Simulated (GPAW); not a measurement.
## Monolayer T-MgI2: surface electronic structure

Aim: the bands that angle-resolved photoemission would see on monolayer T-MgI2, and the vacuum level. Spin–orbit coupling is left out of the bands unless a step names it.

Program: GPAW 26.7.0. Level of theory: DFT, PBEsol, PAW datasets of GPAW, plane waves, scalar-relativistic. Results are calculated unless marked as measured.

### 1. The structure

The cell holds 3 atoms: 2 I and 1 Mg. Cell: a = 4.140 Å, b = 4.140 Å, c = 18.440 Å, α = 90.0°, β = 90.0°, γ = 120.0°. It derives from MgI2. How the cell was made: sheets cut from a layered crystal; 1 sheet. Regions: L1, 1 atom (1 I); L2, 1 atom (1 Mg); L3, 1 atom (1 I). Vacuum lies along c.

Structure file:

```xyz
3
Lattice="4.1400 0.0000 0.0000 -2.0700 3.5853 0.0000 0.0000 0.0000 18.4400" Properties=species:S:1:pos:R:3
I     0.0000    2.3902   10.9400
Mg    0.0000    0.0000    9.2200
I     2.0700    1.1951    7.5000
```

### 2. Relaxation

The cut or typed positions aren't at rest, and spectra shift with geometry, so the relaxation comes first.

Input file run.py:

```python
import json
import numpy as np
from ase import Atoms
from ase.parallel import paropen
from gpaw import GPAW, PW, FermiDirac, Mixer, MixerDif, setup_paths
from ase.constraints import FixAtoms
from ase.optimize import BFGS

setup_paths.insert(0, '.')
atoms = Atoms(['I', 'Mg', 'I'],
              cell=[[4.14, 0.0, 0.0], [-2.07, 3.585345, 0.0], [0.0, 0.0, 18.44]],
              scaled_positions=[[0.333333, 0.666667, 0.593275], [0.0, 0.0, 0.5], [0.666667, 0.333333, 0.406725]],
              pbc=(True, True, True))
params = dict(mode=PW(420),
              xc='PBEsol',
              kpts={'size': (6, 6, 1), 'gamma': True},
              occupations=FermiDirac(0.02),
              nbands=-8,
              maxiter=200,
              txt='gs.txt',
              mixer=Mixer(0.05, 8, 80))
atoms.calc = calc = GPAW(**params)
opt = BFGS(atoms, trajectory='relax.traj', logfile='relax.log')
done = opt.run(fmax=0.03, steps=45)
atoms.get_potential_energy()
ef = calc.get_fermi_level()
nk, ns = len(calc.get_ibz_k_points()), calc.get_number_of_spins()
out = dict(free=atoms.get_potential_energy(force_consistent=True), ef=ef, nel=calc.get_number_of_electrons(), cell=atoms.cell[:], frac=atoms.get_scaled_positions(wrap=False),
           eig=[[calc.get_eigenvalues(k, s) for k in range(nk)] for s in range(ns)], forces=atoms.get_forces(apply_constraint=False), done=bool(done))
out['v'] = calc.get_electrostatic_potential().mean(axis=(0, 1))
with paropen('out.json', 'w') as f:
    json.dump(out, f, default=lambda a: a.tolist())
```

Run with:

```console
gpaw-setup -f PBEsol I > setup.log
gpaw-setup -f PBEsol Mg > setup.log
OMP_NUM_THREADS=1 mpirun -n 4 gpaw python run.py > run.log
```

Numbers of over 12 decimals in the logs are rounded to 6 here.

The program printed:

```text
__  _  _
 | _ |_)|_||  |
 |__||  | ||/\| - 26.7.0

units:  Angstrom and eV
cores:  4
OpenMP: True

Versions:

Paths:

Git-hashes:

OMP_NUM_THREADS: 1

Environment variables:
  GPAW_CPUPY:          False
  GPAW_DEBUG:          False
  GPAW_MPI_BACKEND:    cgpaw
  GPAW_MPI_OPTIONS:    None
  GPAW_NO_C_EXTENSION: False
  GPAW_NO_GPU_MPI:     False
  GPAW_TRACE:          False
  GPAW_USE_GPUS:       False

Input parameters:
  mode=PW(ecut=420.0),
  kpts=MonkhorstPack(size=(6, 6, 1), gamma=True),
  maxiter=200,
  mixer=Pulay(name='pulay', nmaxold=8, beta=0.05, weight=80, sigma=0.015, g_ss=None),
  nbands=-8,
  occupations=Occupations(name='fermi-dirac', width=0.02, fixmagmom=False),
  xc=XC(name='PBEsol')

Diagonalizing LCAO Hamiltonian
Converting LCAO to pw mode

         I

       Mg

             I

Atoms  # Å, Bohr magnetons
|   | symbol |         x |        y |         z |    initial magnetic moments |
|---|--------|-----------|----------|-----------|-----------------------------|
| 0 |      I | -0.000002 | 2.390231 | 10.939991 | ( 0.0000,  0.0000,  0.0000) |
| 1 |     Mg |  0.000000 | 0.000000 |  9.220000 | ( 0.0000,  0.0000,  0.0000) |
| 2 |      I |  2.070002 | 1.195114 |  7.500009 | ( 0.0000,  0.0000,  0.0000) |

Unit cell  # Å
| periodic |         x |        y |         z |   lengths |     angles |
|----------|-----------|----------|-----------|-----------|------------|
|      yes |  4.140000 | 0.000000 |  0.000000 |  4.140000 |  90.000000 |
|      yes | -2.070000 | 3.585345 |  0.000000 |  4.140000 |  90.000000 |
|      yes |  0.000000 | 0.000000 | 18.440000 | 18.440000 | 120.000001 |

Number of symmetries: 2
Symmetry operations  # r_c * U_cc + t_c -> r_c
|   | kind |            matrix            |
|---|------|------------------------------|
| 0 |  E   |  1, 0, 0,  0, 1, 0,  0, 0, 1 |
| 1 |  i   | -1, 0, 0,  0,-1, 0,  0, 0,-1 |

BZ-sampling:
  Number of BZ points: 36
  Number of IBZ points: 20

  Monkhorst-Pack size: [6, 6, 1]
  Monkhorst-Pack shift: [0.083333, 0.083333, 0.0]

K-points  # in reciprocal-cell coordinates
|     |                                coordinates |     weight |
|-----|--------------------------------------------|------------|
|   0 | (  0.00000000,   0.00000000,   0.00000000) | 0.02777778 |
|   1 | (  0.00000000,   0.16666667,   0.00000000) | 0.05555556 |
|   2 | (  0.00000000,   0.33333333,   0.00000000) | 0.05555556 |
|   3 | (  0.00000000,   0.50000000,   0.00000000) | 0.02777778 |
|   4 | (  0.16666667,  -0.33333333,   0.00000000) | 0.05555556 |
|   5 | (  0.16666667,  -0.16666667,   0.00000000) | 0.05555556 |
|   6 | (  0.16666667,   0.00000000,   0.00000000) | 0.05555556 |
|   7 | (  0.16666667,   0.16666667,   0.00000000) | 0.05555556 |
|   8 | (  0.16666667,   0.33333333,   0.00000000) | 0.05555556 |
|   9 | (  0.16666667,   0.50000000,   0.00000000) | 0.05555556 |
| ... |                                            |            |
|  19 | (  0.50000000,   0.50000000,   0.00000000) | 0.02777778 |

Plane wave coefficients: 5378
Cutoff: 420.0 eV

Spin-components: 1 (collinear spins)
Bands:           20
Projectors:      15
Spin-degeneracy: 2
Datatype:        complex128

  Storage: CPU
  Wave functions: 33_721_600 bytes (8_430_400 per core)
  Projectors: 37_093_760 bytes (9_273_440 per core)

Parallelization:
  kpt:    4
  domain: 1
  band:   1

Density:
  Valence electrons: 24.0
  Components: 1
  Grid points: [20 20 90]
  Charge: 0.0  # |e|

Potential:
  Grid points: [20 20 90]

species:
  I:
    name:    Iodine
    Z:       53.0
    valence: 7
    core:    46
    charge:  0.0  # [|e|]
    compensation charges:
      type: gauss
      rc: 0.37  # [Å]
      lmax: 2
    cutoffs:
      filter: 2.06  # [Å]
      core: 2.90  # [Å]
    projectors
    | kind |    occ | energy [eV] | rcut [Å] |
    |------|--------|-------------|----------|
    |   5s |  2.000 |     -17.423 |    1.164 |
    |   5p |  5.000 |      -7.100 |    1.164 |
    |    s |        |       9.788 |    1.164 |
    |    p |        |      20.112 |    1.164 |
    |    d |        |       0.000 |    1.164 |

    Using partial waves for I as LCAO basis

  Mg:
    name:    Magnesium
    Z:       12.0
    valence: 10
    core:    2
    charge:  0.0  # [|e|]
    compensation charges:
      type: gauss
      rc: 0.33  # [Å]
      lmax: 2
    cutoffs:
      filter: 1.86  # [Å]
      core: 0.54  # [Å]
    projectors
    | kind |    occ | energy [eV] | rcut [Å] |
    |------|--------|-------------|----------|
    |   2s |  2.000 |     -79.588 |    1.090 |
    |   3s |  2.000 |      -4.679 |    1.090 |
    |   2p |  6.000 |     -46.550 |    1.085 |
    |   3p |  0.000 |      -1.306 |    1.085 |
    |    d |        |       0.000 |    1.037 |

    Using partial waves for Mg as LCAO basis

Reference energy: -392357.685898  # eV

eigensolver:
  PPCG
  Converge bands: occupied
  niter=2

density mixing:
  Pulay-Mixer
  Linear mixing parameters: 0.05
  Old densities: 8
  Fourier metric: weight=80, sigma=0.015

occupation numbers:
  Fermi-Dirac:
    width: 0.0200  # eV

poisson solver:
  ecut: 3360.0  # eV

xc functional:
  name: PBEsol with 2 nearest neighbor stencil

Initialization done in: 1.954 s

convergence criteria:
- Maximum [total energy] change in last 3 cyles: 0.0005 eV / valence electron
- Maximum integral of absolute [dens]ity change: 0.0001 electrons / valence electron
- Maximum integral of absolute [eigenst]ate change: 4e-08 eV^2 / valence electron
maximum number of iterations: 200

SCF iterations
|iter     |     time |      energy | eigst |  dens |
|---------|----------|-------------|-------|-------|
|iter:   1|       0s |   -8.537688 | -0.43 |       |
|iter:   2|       0s |   -8.519112 | -1.92 | -1.38 |
|iter:   3|       0s |   -8.431010 | -2.02 | -1.41 |
|iter:   4|       1s |   -8.427436 | -2.65 | -1.66 |
|iter:   5|       1s |   -8.425937c| -2.83 | -1.79 |
|iter:   6|       2s |   -8.425829c| -3.41 | -2.13 |
|iter:   7|       2s |   -8.425375c| -3.87 | -2.66 |
|iter:   8|       2s |   -8.425387c| -4.40 | -3.18 |
|iter:   9|       3s |   -8.425376c| -4.90 | -3.50 |
|iter:  10|       3s |   -8.425376c| -5.33 | -3.95 |
|iter:  11|       4s |   -8.425375c| -5.72 | -4.15c|
|iter:  12|       4s |   -8.425375c| -6.10 | -5.00c|
|iter:  13|       4s |   -8.425375c| -6.45 | -5.07c|
|iter:  14|       5s |   -8.425375c| -6.85 | -5.54c|
|iter:  15|       5s |   -8.425375c| -7.28 | -5.82c|
|iter:  16|       5s |   -8.425375c| -7.62c| -5.95c|

Converged in 16 steps
SCF loop duration: 6.186 s (0.387 s/step)
Energy contributions relative to reference atoms: (reference = -392357.685898)

Energy contributions:
  Kinetic:           9.185031
  Coulomb:          -8.529731
  Zero:             -0.069880
  External:          0.000000
  Xc:               -9.010796
  Entropy:          -0.000000
  Spinorbit:         0.000000
  ----------------------------
  Free energy:      -8.425375
  Extrapolated:     -8.425375

dipole moment: (-2.971614, -5.146986, 0.000162)  # |e|*Ang

Fermi level: -0.940
Eigenvalues  # (at kpt = [0.000, 0.000, 0.000])
| band index |      eig [eV] | occ [0-2] |
|------------|---------------|-----------|
|          0 |       -78.114 |     2.000 |
|        ... |               |           |
|          4 |       -15.006 |     2.000 |
|          5 |       -14.537 |     2.000 |
|          6 |        -6.212 |     2.000 |
|          7 |        -3.929 |     2.000 |
|          8 |        -3.358 |     2.000 |
|          9 |        -3.358 |     2.000 |
|         10 |        -3.114 |     2.000 |
|         11 |        -3.114 |     2.000 |
|         12 |         0.821 |     0.000 |
|         13 |         1.722 |     0.000 |
|         14 |         2.901 |     0.000 |
|         15 |         3.018 |     0.000 |
|         16 |         3.660 |     0.000 |
|         17 |         3.660 |     0.000 |
|         18 |         3.870 |     0.000 |
|         19 |         5.143 |     0.000 |

Gap: 3.548 eV
Transition (v -> c):
  (s=0, k=0, n=11, [0.00, 0.00, 0.00]) -> (s=0, k=3, n=12, [0.00, 0.50, 0.00])
Direct/indirect transitions are different
Direct gap: 3.934 eV
Transition at: (s=0, k=0, n=11, [0.00, 0.00, 0.00])

Forces  # eV/Ang
|        x |        y |        z |
|----------|----------|----------|
| -0.00000 |  0.00000 | -0.25884 |  # I    0
|  0.00000 |  0.00000 |  0.00000 |  # Mg   1
|  0.00000 | -0.00000 |  0.25884 |  # I    2

Force computation time: 0.058  # s

         I

       Mg

             I

Atoms  # Å, Bohr magnetons
|   | symbol |         x |        y |         z |    initial magnetic moments |
|---|--------|-----------|----------|-----------|-----------------------------|
| 0 |      I | -0.000002 | 2.390231 | 10.936293 | ( 0.0000,  0.0000,  0.0000) |
| 1 |     Mg |  0.000000 | 0.000000 |  9.220000 | ( 0.0000,  0.0000,  0.0000) |
| 2 |      I |  2.070002 | 1.195114 |  7.503707 | ( 0.0000,  0.0000,  0.0000) |

Unit cell  # Å
| periodic |         x |        y |         z |   lengths |     angles |
|----------|-----------|----------|-----------|-----------|------------|
|      yes |  4.140000 | 0.000000 |  0.000000 |  4.140000 |  90.000000 |
|      yes | -2.070000 | 3.585345 |  0.000000 |  4.140000 |  90.000000 |
|      yes |  0.000000 | 0.000000 | 18.440000 | 18.440000 | 120.000001 |

Initialization done in: 0.163 s

convergence criteria:
- Maximum [total energy] change in last 3 cyles: 0.0005 eV / valence electron
- Maximum integral of absolute [dens]ity change: 0.0001 electrons / valence electron
- Maximum integral of absolute [eigenst]ate change: 4e-08 eV^2 / valence electron
maximum number of iterations: 200

SCF iterations
|iter     |     time |      energy | eigst |  dens |
|---------|----------|-------------|-------|-------|
|iter:   1|       6s |   -8.427464c| -4.99 |       |
|iter:   2|       6s |   -8.427407c| -6.50 | -3.09 |
|iter:   3|       7s |   -8.427258c| -5.55 | -3.17 |
|iter:   4|       7s |   -8.427233c| -6.42 | -3.64 |
|iter:   5|       8s |   -8.427229c| -6.69 | -4.07c|
|iter:   6|       8s |   -8.427228c| -7.24 | -3.87 |
|iter:   7|       8s |   -8.427228c| -8.18c| -4.60c|

Converged in 7 steps
SCF loop duration: 2.670 s (0.381 s/step)
Energy contributions relative to reference atoms: (reference = -392357.685898)

Energy contributions:
  Kinetic:           9.357936
  Coulomb:          -8.673464
  Zero:             -0.070295
  External:          0.000000
  Xc:               -9.041406
  Entropy:          -0.000000
  Spinorbit:         0.000000
  ----------------------------
  Free energy:      -8.427228
  Extrapolated:     -8.427228

dipole moment: (-2.971671, -5.147084, -0.000220)  # |e|*Ang

Fermi level: -0.940
Eigenvalues  # (at kpt = [0.000, 0.000, 0.000])
| band index |      eig [eV] | occ [0-2] |
|------------|---------------|-----------|
|          0 |       -78.108 |     2.000 |
|        ... |               |           |
|          4 |       -15.012 |     2.000 |
|          5 |       -14.538 |     2.000 |
|          6 |        -6.213 |     2.000 |
|          7 |        -3.924 |     2.000 |
|          8 |        -3.365 |     2.000 |
|          9 |        -3.365 |     2.000 |
|         10 |        -3.118 |     2.000 |
|         11 |        -3.118 |     2.000 |
|         12 |         0.827 |     0.000 |
|         13 |         1.718 |     0.000 |
|         14 |         2.900 |     0.000 |
|         15 |         3.016 |     0.000 |
|         16 |         3.654 |     0.000 |
|         17 |         3.654 |     0.000 |
|         18 |         3.870 |     0.000 |
|         19 |         5.159 |     0.000 |

Gap: 3.555 eV
Transition (v -> c):
  (s=0, k=0, n=11, [0.00, 0.00, 0.00]) -> (s=0, k=3, n=12, [0.00, 0.50, 0.00])
Direct/indirect transitions are different
Direct gap: 3.944 eV
Transition at: (s=0, k=0, n=11, [0.00, 0.00, 0.00])

Forces  # eV/Ang
|        x |        y |        z |
|----------|----------|----------|
|  0.00000 | -0.00001 | -0.24615 |  # I    0
|  0.00000 |  0.00000 |  0.00000 |  # Mg   1
| -0.00000 |  0.00001 |  0.24615 |  # I    2

Force computation time: 0.047  # s

         I

       Mg

             I

Atoms  # Å, Bohr magnetons
|   | symbol |         x |        y |         z |    initial magnetic moments |
|---|--------|-----------|----------|-----------|-----------------------------|
| 0 |      I | -0.000002 | 2.390230 | 10.864613 | ( 0.0000,  0.0000,  0.0000) |
| 1 |     Mg |  0.000000 | 0.000000 |  9.220000 | ( 0.0000,  0.0000,  0.0000) |
| 2 |      I |  2.070002 | 1.195115 |  7.575387 | ( 0.0000,  0.0000,  0.0000) |

Unit cell  # Å
| periodic |         x |        y |         z |   lengths |     angles |
|----------|-----------|----------|-----------|-----------|------------|
|      yes |  4.140000 | 0.000000 |  0.000000 |  4.140000 |  90.000000 |
|      yes | -2.070000 | 3.585345 |  0.000000 |  4.140000 |  90.000000 |
|      yes |  0.000000 | 0.000000 | 18.440000 | 18.440000 | 120.000001 |

Initialization done in: 0.150 s

convergence criteria:
- Maximum [total energy] change in last 3 cyles: 0.0005 eV / valence electron
- Maximum integral of absolute [dens]ity change: 0.0001 electrons / valence electron
- Maximum integral of absolute [eigenst]ate change: 4e-08 eV^2 / valence electron
maximum number of iterations: 200

SCF iterations
|iter     |     time |      energy | eigst |  dens |
|---------|----------|-------------|-------|-------|
|iter:   1|       9s |   -8.520193 | -2.43 |       |
|iter:   2|       9s |   -8.500626 | -3.93 | -1.82 |
|iter:   3|      10s |   -8.447991 | -3.00 | -1.90 |
|iter:   4|      10s |   -8.438842 | -3.78 | -2.37 |
|iter:   5|      11s |   -8.437929c| -4.38 | -2.67 |
|iter:   6|      11s |   -8.437508c| -4.79 | -2.64 |
|iter:   7|      12s |   -8.437505c| -6.16 | -3.34 |
|iter:   8|      12s |   -8.437496c| -6.54 | -3.38 |
|iter:   9|      12s |   -8.437495c| -7.54c| -4.00c|

Converged in 9 steps
SCF loop duration: 3.851 s (0.428 s/step)
Energy contributions relative to reference atoms: (reference = -392357.685898)

Energy contributions:
  Kinetic:          12.759856
  Coulomb:         -11.473854
  Zero:             -0.074087
  External:          0.000000
  Xc:               -9.649411
  Entropy:           0.000000
  Spinorbit:         0.000000
  ----------------------------
  Free energy:      -8.437495
  Extrapolated:     -8.437495

dipole moment: (-2.971832, -5.147365, -0.000152)  # |e|*Ang

Fermi level: -0.940
Eigenvalues  # (at kpt = [0.000, 0.000, 0.000])
| band index |      eig [eV] | occ [0-2] |
|------------|---------------|-----------|
|          0 |       -78.007 |     2.000 |
|        ... |               |           |
|          4 |       -15.137 |     2.000 |
|          5 |       -14.558 |     2.000 |
|          6 |        -6.233 |     2.000 |
|          7 |        -3.825 |     2.000 |
|          8 |        -3.498 |     2.000 |
|          9 |        -3.498 |     2.000 |
|         10 |        -3.193 |     2.000 |
|         11 |        -3.193 |     2.000 |
|         12 |         0.934 |     0.000 |
|         13 |         1.651 |     0.000 |
|         14 |         2.888 |     0.000 |
|         15 |         2.997 |     0.000 |
|         16 |         3.549 |     0.000 |
|         17 |         3.549 |     0.000 |
|         18 |         3.871 |     0.000 |
|         19 |         5.152 |     0.000 |

Gap: 3.676 eV
Transition (v -> c):
  (s=0, k=0, n=11, [0.00, 0.00, 0.00]) -> (s=0, k=16, n=12, [0.50, 0.00, 0.00])
Direct/indirect transitions are different
Direct gap: 4.127 eV
Transition at: (s=0, k=0, n=11, [0.00, 0.00, 0.00])

Forces  # eV/Ang
|        x |        y |        z |
|----------|----------|----------|
|  0.00000 | -0.00000 |  0.10254 |  # I    0
|  0.00000 |  0.00000 |  0.00000 |  # Mg   1
| -0.00000 |  0.00000 | -0.10254 |  # I    2

Force computation time: 0.048  # s

         I

       Mg

             I

Atoms  # Å, Bohr magnetons
|   | symbol |         x |        y |         z |    initial magnetic moments |
|---|--------|-----------|----------|-----------|-----------------------------|
| 0 |      I | -0.000002 | 2.390230 | 10.885693 | ( 0.0000,  0.0000,  0.0000) |
| 1 |     Mg |  0.000000 | 0.000000 |  9.220000 | ( 0.0000,  0.0000,  0.0000) |
| 2 |      I |  2.070002 | 1.195115 |  7.554307 | ( 0.0000,  0.0000,  0.0000) |

Unit cell  # Å
| periodic |         x |        y |         z |   lengths |     angles |
|----------|-----------|----------|-----------|-----------|------------|
|      yes |  4.140000 | 0.000000 |  0.000000 |  4.140000 |  90.000000 |
|      yes | -2.070000 | 3.585345 |  0.000000 |  4.140000 |  90.000000 |
|      yes |  0.000000 | 0.000000 | 18.440000 | 18.440000 | 120.000001 |

Initialization done in: 0.150 s

convergence criteria:
- Maximum [total energy] change in last 3 cyles: 0.0005 eV / valence electron
- Maximum integral of absolute [dens]ity change: 0.0001 electrons / valence electron
- Maximum integral of absolute [eigenst]ate change: 4e-08 eV^2 / valence electron
maximum number of iterations: 200

SCF iterations
|iter     |     time |      energy | eigst |  dens |
|---------|----------|-------------|-------|-------|
|iter:   1|      13s |   -8.446413c| -3.52 |       |
|iter:   2|      13s |   -8.444839c| -5.02 | -2.37 |
|iter:   3|      14s |   -8.440555c| -4.08 | -2.45 |
|iter:   4|      14s |   -8.439900c| -5.05 | -2.91 |
|iter:   5|      15s |   -8.439736c| -5.13 | -3.33 |
|iter:   6|      15s |   -8.439699c| -5.69 | -3.14 |
|iter:   7|      15s |   -8.439698c| -7.34 | -3.84 |
|iter:   8|      16s |   -8.439698c| -7.78c| -3.88 |
|iter:   9|      16s |   -8.439697c| -7.67c| -4.13c|

Converged in 9 steps
SCF loop duration: 3.577 s (0.397 s/step)
Energy contributions relative to reference atoms: (reference = -392357.685898)

Energy contributions:
  Kinetic:          11.648344
  Coulomb:         -10.552741
  Zero:             -0.072063
  External:          0.000000
  Xc:               -9.463237
  Entropy:          -0.000000
  Spinorbit:         0.000000
  ----------------------------
  Free energy:      -8.439697
  Extrapolated:     -8.439697

dipole moment: (-2.971736, -5.147198, 0.000318)  # |e|*Ang

Fermi level: -0.940
Eigenvalues  # (at kpt = [0.000, 0.000, 0.000])
| band index |      eig [eV] | occ [0-2] |
|------------|---------------|-----------|
|          0 |       -78.035 |     2.000 |
|        ... |               |           |
|          4 |       -15.099 |     2.000 |
|          5 |       -14.552 |     2.000 |
|          6 |        -6.226 |     2.000 |
|          7 |        -3.854 |     2.000 |
|          8 |        -3.457 |     2.000 |
|          9 |        -3.457 |     2.000 |
|         10 |        -3.170 |     2.000 |
|         11 |        -3.170 |     2.000 |
|         12 |         0.906 |     0.000 |
|         13 |         1.672 |     0.000 |
|         14 |         2.892 |     0.000 |
|         15 |         3.003 |     0.000 |
|         16 |         3.582 |     0.000 |
|         17 |         3.582 |     0.000 |
|         18 |         3.872 |     0.000 |
|         19 |         5.169 |     0.000 |

Gap: 3.644 eV
Transition (v -> c):
  (s=0, k=0, n=11, [0.00, 0.00, 0.00]) -> (s=0, k=16, n=12, [0.50, 0.00, 0.00])
Direct/indirect transitions are different
Direct gap: 4.076 eV
Transition at: (s=0, k=0, n=11, [0.00, 0.00, 0.00])

Forces  # eV/Ang
|        x |        y |        z |
|----------|----------|----------|
|  0.00000 | -0.00000 |  0.00035 |  # I    0
|  0.00000 |  0.00000 |  0.00000 |  # Mg   1
| -0.00000 |  0.00000 | -0.00035 |  # I    2

Force computation time: 0.051  # s
```

Wall time 21 s (4 MPI ranks of AMD EPYC 9R14 (Zen 4), shared host).

(Continued in part 2 of 3.)

[Logs are printed without paths, hosts, clocks, repeated set-up lines and the standing remarks that a program may print on its own settings, such as how far it seeks lower states.]

[Hosts, paths, dates, database ids (printed as entryN), source tags and the programs' standing remarks are cut or masked in the printed files.]

[Maps of the electrostatic potential energy from the unnamed code leave out the sawtooth potential of an applied field or a dipole correction, so their vacuum need not be flat; work functions include it.]
